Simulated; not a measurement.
# NaNiO2: which magnetic order is lowest, part 2 of 2

Does NaNiO2 prefer parallel or opposed moments?

Plane-wave spin-polarised DFT; first run at PBEsol with U = 6 eV on Ni d; each input names its own settings.

So far, largest site moment (μB): step 2 (order 1, typed as ferro +) 1.15; step 3 (start 2: antiferro q=(0,1/2,0) +−) 1.10; step 4 (start 3: antiferro q=(0,0,1/2) +−) 1.14; step 5 (run 4 (antiferro q=(1/2,1/2,0) +−)) 1.15.

## 6. Run 5 (antiferro q=(1/2,1/2,1/2) +−)

Level of this step: PBEsol with U = 6 eV on Ni d; plane-wave spin-polarised DFT, collinear, default PAW files, self-consistent single point.

The shells start from the occupation matrices of the lowest run so far, in the hope that the orders share one orbital state.

This order needs a doubled cell of 8 atoms.

This run holds the same structure in another cell (c 5.590 → 5.474 Å, α 110.5 → 82.6°, β 108.0 → 76.3°).

Input file input.yaml:

```yaml
crystal:
  lattice:
    - [5.33, -2.86, 0.0]
    - [5.33, 0.0, 0.0]
    - [0.7073407388, -1.43, 5.2359975379]
  atoms:
    - { symbol: Na, position: [0.75, 0.5, 0.5] }
    - { symbol: Na, position: [0.25, 0.5, 0.5] }
    - { symbol: Ni, position: [0.0, 0.0, 0.0], spin: 2.0 }
    - { symbol: Ni, position: [0.5, 0.0, 0.0], spin: -2.0 }
    - { symbol: O, position: [0.6025, 0.278, 0.795] }
    - { symbol: O, position: [0.1025, 0.278, 0.795] }
    - { symbol: O, position: [0.8975, 0.722, 0.205] }
    - { symbol: O, position: [0.3975, 0.722, 0.205] }
magnetization:
  spin_polarized: true
kpoints:
  mp_grid: { grid: [11, 11, 11] }
hamiltonian:
  xc: pbesol
  hubbard:
    occupation_matrices:
      a1_more:
        matrix:
          - [0.9979, -0.0007, 0.0, -0.0005, 0.0]
          - [-0.0007, 0.9949, 0.0, -0.0022, 0.0]
          - [0.0, 0.0, 0.8069, 0.0, 0.1359]
          - [-0.0005, -0.0022, 0.0, 0.9964, 0.0]
          - [0.0, 0.0, 0.1359, 0.0, 0.9014]
      a1_less:
        matrix:
          - [0.9933, 0.0342, 0.0, 0.0288, 0.0]
          - [0.0342, 0.5226, 0.0, -0.3831, 0.0]
          - [0.0, 0.0, 0.5414, 0.0, 0.3131]
          - [0.0288, -0.3831, 0.0, 0.6873, 0.0]
          - [0.0, 0.0, 0.3131, 0.0, 0.7808]
    sites:
      - { site: 2, l: d, u_eff: 6.0, starting_ns: [{ spin: up, occupation_matrix: a1_more }, { spin: down, occupation_matrix: a1_less }] }
      - { site: 3, l: d, u_eff: 6.0, starting_ns: [{ spin: up, occupation_matrix: a1_less }, { spin: down, occupation_matrix: a1_more }] }
scf:
  occupations: { method: fermi_dirac, width: 0.05 }
  lower_state_search: "off"
checkpoint:
  write: ground.run
  compress: false
  write_wavefunctions: false
  write_every: 100000
```

On the command line:

```bash
> dft run input.yaml --threads 4 --pin off --max-ram 8192MiB --backend cpu --events-out ev --progress --plain --runs-dir out
```

Numbers of over 12 decimals in the logs are rounded to 6 here.

Log:

```text
[...]
Crystal: 8 atoms, lattice volume = 79.816 Å³
Basis set: ecut = 420 eV, 1547 PW (Γ), FFT grids on a1−a2, a2, a3
Bands: 50, of which v1, the nominal top of the filled ones, is band 39 counted from 1 (38 counted from 0)
Symmetry: 4 space group operations
[...]
k-points: 366 of 1331
[...]
Starting moments: Σ|m| = 4 μB on 2 of 8 sites
[...]
Free energy (F): -16799.507694 eV
[...]
Internal energy: -16799.505632 eV  (E = F + TS)
E sigma→0 (E₀):  -16799.506663 eV
Entropy (-TS):   -0.002062 eV (-0.258 meV/atom)
Fermi energy:    8.750150 eV
[...]
--- Specified on-site occupations, and those of the state reported ---
  electrons in the specified blocks: 16.4458 specified, 16.4473 found
[...]
Occupation matrices written to <dir>
[key lines of the parts left out:]
SCF converged after 16 iterations
Magnetization: 0.0000 μB (39.0000 up, 39.0000 down)
```

Wall time 36 s (4 threads of Arm Neoverse V2, shared host); peak memory 2 GiB; 2.4 min of CPU time.

The run ends antiferromagnetic, with moments up to 1.14 μB, 0.282 meV an atom below the first run in free energy.

## 7. Start 6: antiferro q=(0,1/2,1/2) +−

The shells start from the occupation matrices of the lowest run so far, in the hope that the orders share one orbital state.

The cell is doubled to 8 atoms to hold this order.

This run holds the same structure in another cell (a 6.049 → 3.024 Å, b 5.330 → 6.049 Å, α 82.6 → 76.3°, β 76.3 → 90.6°, γ 28.2 → 56.4°).

input.yaml, the sections that differ from step 6:

```yaml
crystal:
  lattice:
    - [2.665, -1.43, 0.0]
    - [5.33, 2.86, 0.0]
    - [0.7073407388, 1.43, 5.2359975379]
  atoms:
    - { symbol: Na, position: [0.5, 0.0, 0.5] }
    - { symbol: Na, position: [0.5, 0.5, 0.5] }
    - { symbol: Ni, position: [0.0, 0.0, 0.0], spin: 2.0 }
    - { symbol: Ni, position: [0.0, 0.5, 0.0], spin: -2.0 }
    - { symbol: O, position: [0.278, 0.7415, 0.795] }
    - { symbol: O, position: [0.278, 0.2415, 0.795] }
    - { symbol: O, position: [0.722, 0.2585, 0.205] }
    - { symbol: O, position: [0.722, 0.7585, 0.205] }
kpoints:
  mp_grid: { grid: [11, 6, 5] }
# magnetization, hamiltonian, scf, checkpoint: as in step 6
```

Log:

```text
[...]
Crystal: 8 atoms, lattice volume = 79.816 Å³
Basis set: ecut = 420 eV, 1557 PW (Γ)
Bands: 50, of which v1, the nominal top of the filled ones, is band 39 counted from 1 (38 counted from 0)
Symmetry: 2 space group operations
[...]
k-points: 166 of 330
[...]
Starting moments: Σ|m| = 4 μB on 2 of 8 sites
[...]
Free energy (F): -16799.488525 eV
[...]
Internal energy: -16799.484880 eV  (E = F + TS)
E sigma→0 (E₀):  -16799.486702 eV
Entropy (-TS):   -0.003645 eV (-0.456 meV/atom)
Fermi energy:    8.773062 eV
[...]
--- Specified on-site occupations, and those of the state reported ---
  electrons in the specified blocks: 16.4458 specified, 16.4519 found
[...]
Occupation matrices written to <dir>
[key lines of the parts left out:]
SCF converged after 20 iterations
Magnetization: 0.0000 μB (39.0000 up, 39.0000 down)
```

The job ended after 38 s (4 threads; peak memory 1.2 GiB; 2.5 min of CPU time).

The run ends antiferromagnetic, with moments up to 1.11 μB, 2.11 meV an atom above the first run in free energy.

## 8. Order 7, typed as ferro +

The same order again, its shells started from the orbital state of the lowest run.

Input file input.yaml:

```yaml
crystal:
  lattice:
    - [2.665, -1.43, 0.0]
    - [2.665, 1.43, 0.0]
    - [-1.9576592612, 0.0, 5.2359975379]
  atoms:
    - { symbol: Na, position: [0.5, 0.5, 0.5] }
    - { symbol: Ni, position: [0.0, 0.0, 0.0], spin: 2.0 }
    - { symbol: O, position: [0.278, 0.278, 0.795] }
    - { symbol: O, position: [0.722, 0.722, 0.205] }
magnetization:
  spin_polarized: true
kpoints:
  mp_grid: { grid: [12, 12, 6] }
hamiltonian:
  xc: pbesol
  hubbard:
    occupation_matrices:
      a1_more:
        matrix:
          - [0.9979, -0.0007, 0.0, -0.0005, 0.0]
          - [-0.0007, 0.9949, 0.0, -0.0022, 0.0]
          - [0.0, 0.0, 0.8069, 0.0, 0.1359]
          - [-0.0005, -0.0022, 0.0, 0.9964, 0.0]
          - [0.0, 0.0, 0.1359, 0.0, 0.9014]
      a1_less:
        matrix:
          - [0.9933, 0.0342, 0.0, 0.0288, 0.0]
          - [0.0342, 0.5226, 0.0, -0.3831, 0.0]
          - [0.0, 0.0, 0.5414, 0.0, 0.3131]
          - [0.0288, -0.3831, 0.0, 0.6873, 0.0]
          - [0.0, 0.0, 0.3131, 0.0, 0.7808]
    sites:
      - { site: 1, l: d, u_eff: 6.0, starting_ns: [{ spin: up, occupation_matrix: a1_more }, { spin: down, occupation_matrix: a1_less }] }
scf:
  occupations: { method: fermi_dirac, width: 0.05 }
  lower_state_search: "off"
checkpoint:
  write: ground.run
  compress: false
  write_wavefunctions: false
  write_every: 100000
```

Log:

```text
[...]
Crystal: 4 atoms, lattice volume = 39.908 Å³
Basis set: ecut = 420 eV, 775 PW (Γ)
Bands: 25, of which v1, the nominal top of the filled ones, is band 20 counted from 1 (19 counted from 0)
Symmetry: 4 space group operations
[...]
k-points: 242 of 864
[...]
Starting moments: Σ|m| = 2 μB on 1 of 4 sites
[...]
Free energy (F): -8399.752718 eV
[...]
Internal energy: -8399.749544 eV  (E = F + TS)
E sigma→0 (E₀):  -8399.751131 eV
Entropy (-TS):   -0.003174 eV (-0.794 meV/atom)
Fermi energy:    8.804357 eV
[...]
--- Specified on-site occupations, and those of the state reported ---
  electrons in the specified blocks: 8.2229 specified, 8.2241 found
[...]
Occupation matrices written to <dir>
[key lines of the parts left out:]
SCF converged after 18 iterations
Magnetization: 1.0000 μB (20.0000 up, 19.0000 down)
```

Wall time 12 s (4 threads); peak memory 0.65 GiB.

The run ends ferromagnetic, with moments up to 1.15 μB.

It ends on the same state as the earlier run of this order.

## 9. Start 8: antiferro q=(0,0,1/2) +−

The same order again, its shells started from the orbital state of the lowest run.

input.yaml: that of step 8 with these lines changed.

```diff
@@ -4,8 +4,12 @@
     - [2.665, 1.43, 0.0]
-    - [-1.9576592612, 0.0, 5.2359975379]
+    - [-3.9153185224, 0.0, 10.4719950758]
   atoms:
-    - { symbol: Na, position: [0.5, 0.5, 0.5] }
+    - { symbol: Na, position: [0.5, 0.5, 0.25] }
+    - { symbol: Na, position: [0.5, 0.5, 0.75] }
     - { symbol: Ni, position: [0.0, 0.0, 0.0], spin: 2.0 }
-    - { symbol: O, position: [0.278, 0.278, 0.795] }
-    - { symbol: O, position: [0.722, 0.722, 0.205] }
+    - { symbol: Ni, position: [0.0, 0.0, 0.5], spin: -2.0 }
+    - { symbol: O, position: [0.278, 0.278, 0.3975] }
+    - { symbol: O, position: [0.278, 0.278, 0.8975] }
+    - { symbol: O, position: [0.722, 0.722, 0.1025] }
+    - { symbol: O, position: [0.722, 0.722, 0.6025] }
 magnetization:
@@ -13,3 +17,3 @@
 kpoints:
-  mp_grid: { grid: [12, 12, 6] }
+  mp_grid: { grid: [12, 12, 3] }
 hamiltonian:
@@ -33,3 +37,4 @@
     sites:
-      - { site: 1, l: d, u_eff: 6.0, starting_ns: [{ spin: up, occupation_matrix: a1_more }, { spin: down, occupation_matrix: a1_less }] }
+      - { site: 2, l: d, u_eff: 6.0, starting_ns: [{ spin: up, occupation_matrix: a1_more }, { spin: down, occupation_matrix: a1_less }] }
+      - { site: 3, l: d, u_eff: 6.0, starting_ns: [{ spin: up, occupation_matrix: a1_less }, { spin: down, occupation_matrix: a1_more }] }
 scf:
```

Log:

```text
[...]
Crystal: 8 atoms, lattice volume = 79.816 Å³
Basis set: ecut = 420 eV, 1543 PW (Γ)
Bands: 50, of which v1, the nominal top of the filled ones, is band 39 counted from 1 (38 counted from 0)
Symmetry: 4 space group operations
[...]
k-points: 121 of 432
[...]
Starting moments: Σ|m| = 4 μB on 2 of 8 sites
[...]
Free energy (F): -16799.499960 eV
[...]
Internal energy: -16799.494643 eV  (E = F + TS)
E sigma→0 (E₀):  -16799.497302 eV
Entropy (-TS):   -0.005317 eV (-0.665 meV/atom)
Fermi energy:    8.832636 eV
[...]
--- Specified on-site occupations, and those of the state reported ---
  electrons in the specified blocks: 16.4458 specified, 16.4483 found
[...]
Occupation matrices written to <dir>
[key lines of the parts left out:]
SCF converged after 20 iterations
Magnetization: 0.0001 μB (39.0000 up, 39.0000 down)
```

It took 28 s on 4 threads; peak memory 1 GiB.

The run ends antiferromagnetic, with moments up to 1.14 μB, 0.685 meV an atom above the first run in free energy.

It ends on the same state as the earlier run of this order.

## 10. Order 9, typed as antiferro q=(0,1/2,0) +−

The same order again, its shells started from the orbital state of the lowest run.

input.yaml, the sections that differ from step 9:

```yaml
crystal:
  lattice:
    - [2.665, -1.43, 0.0]
    - [5.33, 2.86, 0.0]
    - [-1.9576592612, 0.0, 5.2359975379]
  atoms:
    - { symbol: Na, position: [0.5, 0.25, 0.5] }
    - { symbol: Na, position: [0.5, 0.75, 0.5] }
    - { symbol: Ni, position: [0.0, 0.0, 0.0], spin: 2.0 }
    - { symbol: Ni, position: [0.0, 0.5, 0.0], spin: -2.0 }
    - { symbol: O, position: [0.278, 0.139, 0.795] }
    - { symbol: O, position: [0.278, 0.639, 0.795] }
    - { symbol: O, position: [0.722, 0.361, 0.205] }
    - { symbol: O, position: [0.722, 0.861, 0.205] }
kpoints:
  mp_grid: { grid: [12, 6, 6] }
# magnetization, hamiltonian, scf, checkpoint: as in step 9
```

Log:

```text
[...]
Crystal: 8 atoms, lattice volume = 79.816 Å³
Basis set: ecut = 420 eV, 1561 PW (Γ)
Bands: 50, of which v1, the nominal top of the filled ones, is band 39 counted from 1 (38 counted from 0)
Symmetry: 2 space group operations
[...]
k-points: 220 of 432
[...]
Starting moments: Σ|m| = 4 μB on 2 of 8 sites
[...]
Free energy (F): -16799.484531 eV
[...]
Internal energy: -16799.481279 eV  (E = F + TS)
E sigma→0 (E₀):  -16799.482905 eV
Entropy (-TS):   -0.003252 eV (-0.406 meV/atom)
Fermi energy:    8.789248 eV
[...]
--- Specified on-site occupations, and those of the state reported ---
  electrons in the specified blocks: 16.4458 specified, 16.4520 found
[...]
Occupation matrices written to <dir>
[key lines of the parts left out:]
SCF converged after 19 iterations
Magnetization: -0.0000 μB (39.0000 up, 39.0000 down)
```

Run time: 49 s. Hardware: 4 threads; peak memory 1.5 GiB; 3.2 min of CPU time.

The run ends antiferromagnetic, with moments up to 1.10 μB, 2.61 meV an atom above the first run in free energy.

It ends on the same state as the earlier run of this order.

## 11. The states side by side

Lowest of the starts tried; no proof of the ground state. Ranking, by row:

| typed order | final state | order kept | energy over the lowest (meV an atom) | energy (meV a magnetic atom) | largest moment (μB) | net moment (μB a cell) | atoms |
| --- | --- | --- | --- | --- | --- | --- | --- |
| antiferro q=(1/2,1/2,0) +- | antiferromagnetic | yes | 0 | 0 | 1.146 | 0 | 8 |
| antiferro q=(1/2,1/2,1/2) +- | antiferromagnetic | yes | 0.469 | 1.876 | 1.142 | 0 | 8 |
| ferro + | ferromagnetic | yes | 0.751 | 3.005 | 1.149 | 1 | 4 |
| antiferro q=(0,0,1/2) +- | antiferromagnetic | yes | 1.436 | 5.743 | 1.14 | 0 | 8 |
| antiferro q=(0,1/2,1/2) +- | antiferromagnetic | yes | 2.865 | 11.46 | 1.11 | 0 | 8 |
| antiferro q=(0,1/2,0) +- | antiferromagnetic | yes | 3.364 | 13.46 | 1.104 | 0 | 8 |

## 12. Check by the couplings

Couplings from a run on the lowest state (constrained moments), the nearest shells, then any above a tenth of the largest J:

| pair | distance (Å) | mean J (meV) | range within the shell (meV) |
| --- | --- | --- | --- |
| Ni–Ni | 2.86 | 2.55 | 0 |
| Ni–Ni | 3.02 | -0.666 | 0 |
| Ni–Ni | 5.05 | 0.0303 | 0 |
| Ni–Ni | 5.33 | -0.0676 | 0 |
| Ni–Ni | 5.47 | 0.0262 | 0 |
| Ni–Ni | 5.59 | -0.00493 | 0 |
| Ni–Ni | 5.72 | -0.00199 | 0 |
| Ni–Ni | 6.05 | 0.890 | 0 |

With E = −Σ J e·e over ordered pairs, summed pair by pair out to 11.54 Å, the orders cost (meV a magnetic atom):

| typed order | self-consistent | from the couplings |
| --- | --- | --- |
| antiferro q=(1/2,1/2,0) +- | 0.0 | 0.0 |
| antiferro q=(1/2,1/2,1/2) +- | 1.9 | 1.9 |
| ferro + | 3.0 | 4.9 |
| antiferro q=(0,0,1/2) +- | 5.7 | 6.7 |
| antiferro q=(0,1/2,1/2) +- | 11.5 | 12.4 |
| antiferro q=(0,1/2,0) +- | 13.5 | 14.1 |

## 13. What came out

```
lowest state found                : antiferromagnetic (typed antiferro q=(1/2,1/2,0) +−)
largest site moment in that state : 1.15 μB
net moment a cell in that state   : 0 μB
next state                        : antiferromagnetic, 1.88 meV a magnetic atom higher
```

Of the runs that finished, the antiferromagnetic state from the start «antiferro q=(1/2,1/2,0) +−» lies lowest, with moments up to 1.15 μB, 1.9 meV a magnetic atom below the next, another antiferromagnetic state. The two lowest states lie so close that the mesh, the functional or spin–orbit coupling could swap them. The moments on Ni change by no more than 4 % between the orders, so they keep their size. The couplings rank the orders as the self-consistent runs do; the largest miss is 1.93 meV, on an order at 3.00 meV.

To bear in mind: The k meshes of the cells are not all equivalent, which blurs small differences. Only free energies at a smearing of 0.05 eV are compared; with states at the Fermi level the differences shift at zero width. Only 6 distinct end states were reached, which is no proof of the ground state: further patterns and wavevectors are not in the ranking. Computed site moments are spin alone, inside a sphere; measured ones hold the orbital part as well. The cell is a database entry; whether it is the phase that this substance takes at low temperature was not checked, so the results belong to this structure alone. The program's own search for lower states was off in the run that this rests on.

Comparison with the measured values:

```
        quantity  measured  PBEsol with U = 6 eV on Ni d
moment (Ni) (μB)         1                1.15 (+14.6 %)
```

Measured values from arxiv:cond-mat/0409727 (2004).

Verdict: The moment is off by +14.6 %. No cell relaxation is part of this session.

[Logs and program files are shortened in this print: banners, set-up blocks, solver, clock and traceback lines can be left out without a mark of their own.]

[Logs are printed without paths, hosts, clocks, repeated set-up lines and the standing remarks that a program may print on its own settings, such as how far it seeks lower states.]

[Hosts, paths, dates, database ids (printed as entryN), source tags and the programs' standing remarks are cut or masked in the printed files.]

[Where a cell is said to come from a database of computed structures, the database is the Materials Project.]
